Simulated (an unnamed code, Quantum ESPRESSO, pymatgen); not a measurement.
# RuSe2: relaxed cells against the measured structure

The experiment: a structure determination of RuSe2 (doi:10.1107/S0108270190001925, 1990; from the Crystallography Open Database) gives coordinates of symmetry Pa-3 and, in the standard setting, a = 5.9336 Å; the temperature isn't stated. Of 1 other database entry left by a screen for date, conditions and known doubts (one for each paper, copies merged, outliers from papers on other subjects dropped), 1 agrees within 0.3 % on the edges; its volume differs by +0.1 %. The calculations give a static lattice, without the thermal and zero-point expansion that the measured cell holds, so a cell somewhat smaller than measured can be the better one. How near does each level of theory come, and at what cost?

Calculated with the unnamed code; plane-wave DFT, scalar-relativistic, without spin-orbit coupling; levels PBEsol, LDA and PBEsol-D3(BJ), program as each step says.

Most raw output is cut from this account.

## (1) The starting structure

Symmetry: Pa-3, No. 205, cubic system. Conventional cell: a = 5.934 Å, b = 5.934 Å, c = 5.934 Å, α = 90.00°, β = 90.00°, γ = 90.00°. Nearest to Ru lie 6 Se at 2.47 Å. Se has 1 Se at 2.45 Å and 3 Ru at 2.47 Å nearest. Farther neighbours and most contacts between anions are not listed.

Coordinates:

```cif
data_structure
_symmetry_space_group_name_H-M 'P 1'
_symmetry_Int_Tables_number 1
_cell_length_a 5.9336
_cell_length_b 5.9336
_cell_length_c 5.9336
_cell_angle_alpha 90.000
_cell_angle_beta 90.000
_cell_angle_gamma 90.000
_cell_volume 208.91
loop_
_atom_site_label
_atom_site_type_symbol
_atom_site_fract_x
_atom_site_fract_y
_atom_site_fract_z
_atom_site_occupancy
Ru1 Ru 0.00000 0.00000 0.00000 1
Ru2 Ru 0.50000 0.00000 0.50000 1
Ru3 Ru 0.50000 0.50000 0.00000 1
Ru4 Ru 0.00000 0.50000 0.50000 1
Se5 Se 0.38065 0.38065 0.38065 1
Se6 Se 0.11935 0.61935 0.88065 1
Se7 Se 0.88065 0.11935 0.61935 1
Se8 Se 0.61935 0.88065 0.11935 1
Se9 Se 0.61935 0.61935 0.61935 1
Se10 Se 0.88065 0.38065 0.11935 1
Se11 Se 0.11935 0.88065 0.38065 1
Se12 Se 0.38065 0.11935 0.88065 1
```

## (2) PBEsol, the base run

The work starts with PBEsol at the base settings of this series. The cutoff is 420 eV.

File input.yaml:

```yaml
crystal:
  lattice:
    - [5.9336, 0.0, 0.0]
    - [0.0, 5.9336, 0.0]
    - [0.0, 0.0, 5.9336]
  atoms:
    - { symbol: Ru, position: [0.0, 0.0, 0.0] }
    - { symbol: Ru, position: [0.5, 0.0, 0.5] }
    - { symbol: Ru, position: [0.5, 0.5, 0.0] }
    - { symbol: Ru, position: [0.0, 0.5, 0.5] }
    - { symbol: Se, position: [0.38065, 0.38065, 0.38065] }
    - { symbol: Se, position: [0.11935, 0.61935, 0.88065] }
    - { symbol: Se, position: [0.88065, 0.11935, 0.61935] }
    - { symbol: Se, position: [0.61935, 0.88065, 0.11935] }
    - { symbol: Se, position: [0.61935, 0.61935, 0.61935] }
    - { symbol: Se, position: [0.88065, 0.38065, 0.11935] }
    - { symbol: Se, position: [0.11935, 0.88065, 0.38065] }
    - { symbol: Se, position: [0.38065, 0.11935, 0.88065] }
kpoints:
  mp_grid: { grid: [5, 5, 5] }
scf:
  occupations: { method: fermi_dirac, width: 0.05 }
hamiltonian:
  xc: pbesol
  pseudopotentials: { kind: paw }
relax:
  f_tol: 0.01
  max_steps: 60
  cell: { stress_tol: 0.02 }
output:
  forces: true
  stress: true
  write_density: true
  write_potential: true
  elf: true
  volumetric_format: npy
```

On the command line:

```
$ dft run input.yaml --threads 4 --pin off --max-ram 8192MiB --backend cpu --events-out ev --progress --plain --runs-dir out
```

Elapsed: 18 s, on 4 threads of Arm Neoverse V2, shared host; peak memory 0.85 GiB; 69 s of CPU time.

The PAW files were generated with PBE; the program regenerates their frozen core and local potential for this functional.

The steps of the relaxation:

```
step  energy less that of the first step (eV)  largest force component (eV/Å)  pressure (GPa)  volume (Å³)
   1                                   0.0000                          0.1700           -1.26       208.91
   2                                  -0.0269                          0.0075            0.98       205.90
   3                                  -0.0304                          0.0006           -0.05       207.21
   4                                  -0.0305                          0.0000            0.00       207.15
  5*                                  -0.0301                          0.0000            0.00       207.15
```

Relaxation steps marked * repeat the geometry before them on a plane-wave basis chosen anew for their cell, so energy and pressure can jump there.

The run keeps the 24 symmetry operations that it works with, so distortions that break them were not tested.

```
conventional cell, symmetrised  before  after  change
                         a (Å)   5.934  5.917  -0.3 %
                         b (Å)   5.934  5.917  -0.3 %
                         c (Å)   5.934  5.917  -0.3 %
              volume (Å³/atom)   17.41  17.26  -0.8 %
```

The atoms that moved most (Å, as changes of fractional coordinates times the final cell):

```
atom      dx      dy      dz  length
 Se5  -0.012  -0.012  -0.012   0.020
Se12  -0.012   0.012  -0.012   0.020
Se11   0.012  -0.012  -0.012   0.020
Se10  -0.012  -0.012   0.012   0.020
 Se6   0.012   0.012  -0.012   0.020
 Se8   0.012  -0.012   0.012   0.020
 Se7  -0.012   0.012   0.012   0.020
 Se9   0.012   0.012   0.012   0.020
```

The relaxed structure:

```
Ru Se
1.0
     5.91690    0.00000    0.00000
     0.00000    5.91690    0.00000
     0.00000    0.00000    5.91690
Ru Se
4 8
Direct
  0.00000 0.00000 0.00000
  0.50000 0.00000 0.50000
  0.50000 0.50000 0.00000
  0.00000 0.50000 0.50000
  0.37870 0.37870 0.37870
  0.12130 0.62130 0.87870
  0.87870 0.12130 0.62130
  0.62130 0.87870 0.12130
  0.62130 0.62130 0.62130
  0.87870 0.37870 0.12130
  0.12130 0.87870 0.37870
  0.37870 0.12130 0.87870
```

Conventional cell: a = 5.9169 Å (-0.28 %); volume 17.262 Å³ an atom.

PBEsol: volume error -0.8 %.

Valence density in the ac plane at fractional y = 0.121, with atoms of Se within 0.2 Å of it. It is the smooth field of the valence electrons, not physical close to the nuclei.

Ten steps, logarithmic in the rise over the least value, from '_' (0 e/Å³) to '@' (32 e/Å³), each cell a mean:
```
==--..::--**##++::..______..::==
::::..::==%%@@##::..________..::
........--##%%**::..______......
..____..::--==--..______..::--::
::______....::::..____..--++**==
::..______......::....::==%%@@##
::..________::----::..::==##@@**
..________..::====--::..::====--
..________..::--==--............
__________....::::::..__________
______________....______________
________________________________
________________________________
....________________________....
--::..____......__________..::--
==--......::::::..________..::==
```
Columns run along a (5.9 Å), rows up along c (5.9 Å). Atoms in or near the plane, at fractional coordinates: Se at (0.88, 0.62), Se at (0.38, 0.88).

Electrostatic potential energy in the ac plane at fractional y = 0.121, with atoms of Se within 0.2 Å of it. With pseudopotentials it is smooth inside the atoms' cores, unlike the true potential.

Values in eV, 16 rows by 16 columns, each cell a mean:
```
-13  -4   9   9  -3  -1   2  -4   0  14  17  18  17  14   5 -11
  2   8  12   6  -4   5   8   2  -4  12  17  18  18  16  11   4
 12  14  15   9  -4   1   5  -2  -2  13  17  17  16  13  11  11
 11  16  17  13   3  -4  -4  -3   7  15  17  15   8   0  -2   2
  2  14  17  17  14   9   6   9  13  16  16  11  -3  -3   0  -4
 -4  12  17  18  17  15  12   9   9  12  14   7  -4   4   8   1
 -3  13  17  18  18  15   8  -4  -8   2  11   7  -4   3   6  -1
  6  15  17  18  17  14   2 -13 -13  -8   8  11   1  -6  -5  -6
 14  16  17  17  17  14   4 -11 -13  -4  11  15  13   8   5   9
 17  16  16  17  17  15  11   4   2   9  15  17  17  16  16  16
 17  17  17  17  17  17  15  14  14  15  17  18  18  18  18  18
 18  18  18  18  18  18  17  17  17  17  18  18  18  18  18  18
 16  17  18  18  18  18  18  18  18  17  17  17  18  17  17  16
  9  13  16  18  18  17  17  17  17  17  17  17  17  16  13  10
 -8   3  13  16  16  13  12  14  16  16  17  17  17  14   7  -5
-13  -8   9  13   8  -2  -4   0  11  16  17  18  17  13   2 -13
```
Columns run along a (5.9 Å; values clipped at the 3rd and 97th percentile), rows up along c (5.9 Å). Atoms in or near the plane, at fractional coordinates: Se at (0.88, 0.62), Se at (0.38, 0.88).

## (3) LDA

The local density approximation comes next; it usually gives cells that are too small.

Edit input.yaml of step 2 so:

```diff
@@ -23,3 +23,3 @@
 hamiltonian:
-  xc: pbesol
+  xc: lda
   pseudopotentials: { kind: paw }
@@ -32,5 +32 @@
   stress: true
-  write_density: true
-  write_potential: true
-  elf: true
-  volumetric_format: npy
```

It took 18 s on 4 threads; peak memory 0.83 GiB; 68 s of CPU time.

Conventional cell: a = 5.8807 Å (-0.89 %); volume 16.948 Å³ an atom.

LDA: volume error -2.7 %, against -0.8 % for PBEsol; the edges move by 0.61 % at most.

## (4) PBEsol (QE, GBRV)

Another program, Quantum ESPRESSO, with other potentials tests how much of the PBEsol result belongs to the implementation.

File pw.in:

```
&control
  calculation = 'vc-relax'
  pseudo_dir = './'
  outdir = './tmp'
  disk_io = 'none'
  tstress = .true.
  tprnfor = .true.
  forc_conv_thr = 3.89e-04
  etot_conv_thr = 1.0e-4
  nstep = 60
/
&system
  ibrav = 0
  nat = 12
  ntyp = 2
  ecutwfc = 40
  ecutrho = 240
  occupations = 'smearing'
  smearing = 'fd'
  degauss = 0.00367
/
&electrons
  conv_thr = 6.0e-08
  mixing_beta = 0.4
  electron_maxstep = 120
/
&ions
/
&cell
  press_conv_thr = 0.15
/
ATOMIC_SPECIES
  Ru 101.070 ru_pbesol_v1.2.uspp.F.UPF
  Se 78.971 se_pbesol_v1.uspp.F.UPF
CELL_PARAMETERS angstrom
  5.93360000 0.00000000 0.00000000
  0.00000000 5.93360000 0.00000000
  0.00000000 0.00000000 5.93360000
ATOMIC_POSITIONS crystal
  Ru 0.00000000 0.00000000 0.00000000
  Ru 0.50000000 0.00000000 0.50000000
  Ru 0.50000000 0.50000000 0.00000000
  Ru 0.00000000 0.50000000 0.50000000
  Se 0.38065000 0.38065000 0.38065000
  Se 0.11935000 0.61935000 0.88065000
  Se 0.88065000 0.11935000 0.61935000
  Se 0.61935000 0.88065000 0.11935000
  Se 0.61935000 0.61935000 0.61935000
  Se 0.88065000 0.38065000 0.11935000
  Se 0.11935000 0.88065000 0.38065000
  Se 0.38065000 0.11935000 0.88065000
K_POINTS automatic
  5 5 5 0 0 0
```

On the command line:

```
$ OMP_NUM_THREADS=1 mpirun -n 4 pw.x -nk 4 -in pw.in > pw.x.log
```

Conventional cell: a = 5.9138 Å (-0.33 %); volume 17.235 Å³ an atom.

PBEsol (QE, GBRV): volume error -1.0 %, against -0.8 % for PBEsol; the edges move by 0.05 % at most.

## (5) LDA (QE, GBRV)

Another program, Quantum ESPRESSO, with other potentials tests how much of the LDA result belongs to the implementation.

Edit pw.in of step 4 so:

```diff
@@ -32,4 +32,4 @@
 ATOMIC_SPECIES
-  Ru 101.070 ru_pbesol_v1.2.uspp.F.UPF
-  Se 78.971 se_pbesol_v1.uspp.F.UPF
+  Ru 101.070 ru_lda_v1.2.uspp.F.UPF
+  Se 78.971 se_lda_v1.uspp.F.UPF
 CELL_PARAMETERS angstrom
```

Conventional cell: a = 5.8799 Å (-0.91 %); volume 16.940 Å³ an atom.

LDA (QE, GBRV): volume error -2.7 %, against -2.7 % for LDA; the edges move by 0.01 % at most.

## (6) PBEsol-D3(BJ)

A dispersion term is added to PBEsol, to see how much it pulls the cell in.

Edit input.yaml of step 3 so:

```diff
@@ -23,4 +23,5 @@
 hamiltonian:
-  xc: lda
+  xc: pbesol
   pseudopotentials: { kind: paw }
+  dispersion: d3bj
 relax:
```

On the command line:

```
$ dft run input.yaml --threads 4 --pin off --max-ram 8192MiB --backend cpu --events-out ev --progress --plain --runs-dir out
```

Wall time 15 s (4 threads); peak memory 0.85 GiB; 58 s of CPU time.

Conventional cell: a = 5.8655 Å (-1.15 %); volume 16.817 Å³ an atom.

PBEsol-D3(BJ): volume error -3.4 %, against -0.8 % for PBEsol; the edges move by 0.87 % at most.

## (7) All runs together

```
              run  Δa (%)  ΔV (%)  largest atom shift from the start (Å)  wall time
           PBEsol   -0.28    -0.8                                  0.020       18 s
              LDA   -0.89    -2.7                                  0.022       18 s
PBEsol (QE, GBRV)   -0.33    -1.0                                  0.020          –
   LDA (QE, GBRV)   -0.91    -2.7                                  0.022          –
    PBEsol-D3(BJ)   -1.15    -3.4                                  0.020       15 s
```

Shifts are changes of fractional coordinates times the final cell. The unnamed code times are on 4 threads of Arm Neoverse V2, shared host.

## (8) Results

| Item | Value |
| --- | --- |
| measured volume | 17.409 Å³ an atom |
| range over the levels shown, base settings | -3.4 to -0.8 % |
| a, PBEsol | 5.9169 Å (measured 5.9336 Å) |

**Reading.** Among the levels shown here at base settings, second runs of a level in another program or with other potentials apart, nearest the measured volume is PBEsol (-0.8 %) and furthest PBEsol-D3(BJ) (-3.4 %). Thermal and zero-point motion add to the measured volume, from a few tenths of a percent in stiff or open networks to a few percent in soft salts, soft metals and crystals of the lightest elements, and a static lattice lacks it, so the fair target lies somewhat below the measured value, by an amount that wasn't calculated. The order among levels that lie close together is therefore not settled, and convergence was looked at for the base level at most. PBEsol adds 1.8 points of volume to LDA, and both lie below the measurement. Dispersion changes the volume by -2.6 points in PBEsol-D3(BJ). PBEsol (QE, GBRV) lands -0.2 points from the PBEsol run in the unnamed code; its own cutoff and mesh weren't tested. LDA (QE, GBRV) lands 0.0 points from the LDA run in the unnamed code; its own cutoff and mesh weren't tested. No denser mesh or higher cutoff was run at the base level, so convergence in that isn't shown. Among the unnamed-code levels shown, wall times run from 15 s (PBEsol-D3(BJ)) to 18 s (PBEsol); they depend on the number of relaxation steps and on a shared host as well as on the functional. The series held 1 more run that this account leaves out. A further level at base settings is among them, so «nearest», «furthest» and the ranges hold for the levels shown alone.

[Logs are printed without paths, hosts, clocks, repeated set-up lines and the standing remarks that a program may print on its own settings, such as how far it seeks lower states.]

[Hosts, paths, dates, database ids (printed as entryN), source tags and the programs' standing remarks are cut or masked in the printed files.]

[Quantum ESPRESSO's closing line is left out.]

[This study's Quantum ESPRESSO runs used version 7.5.]
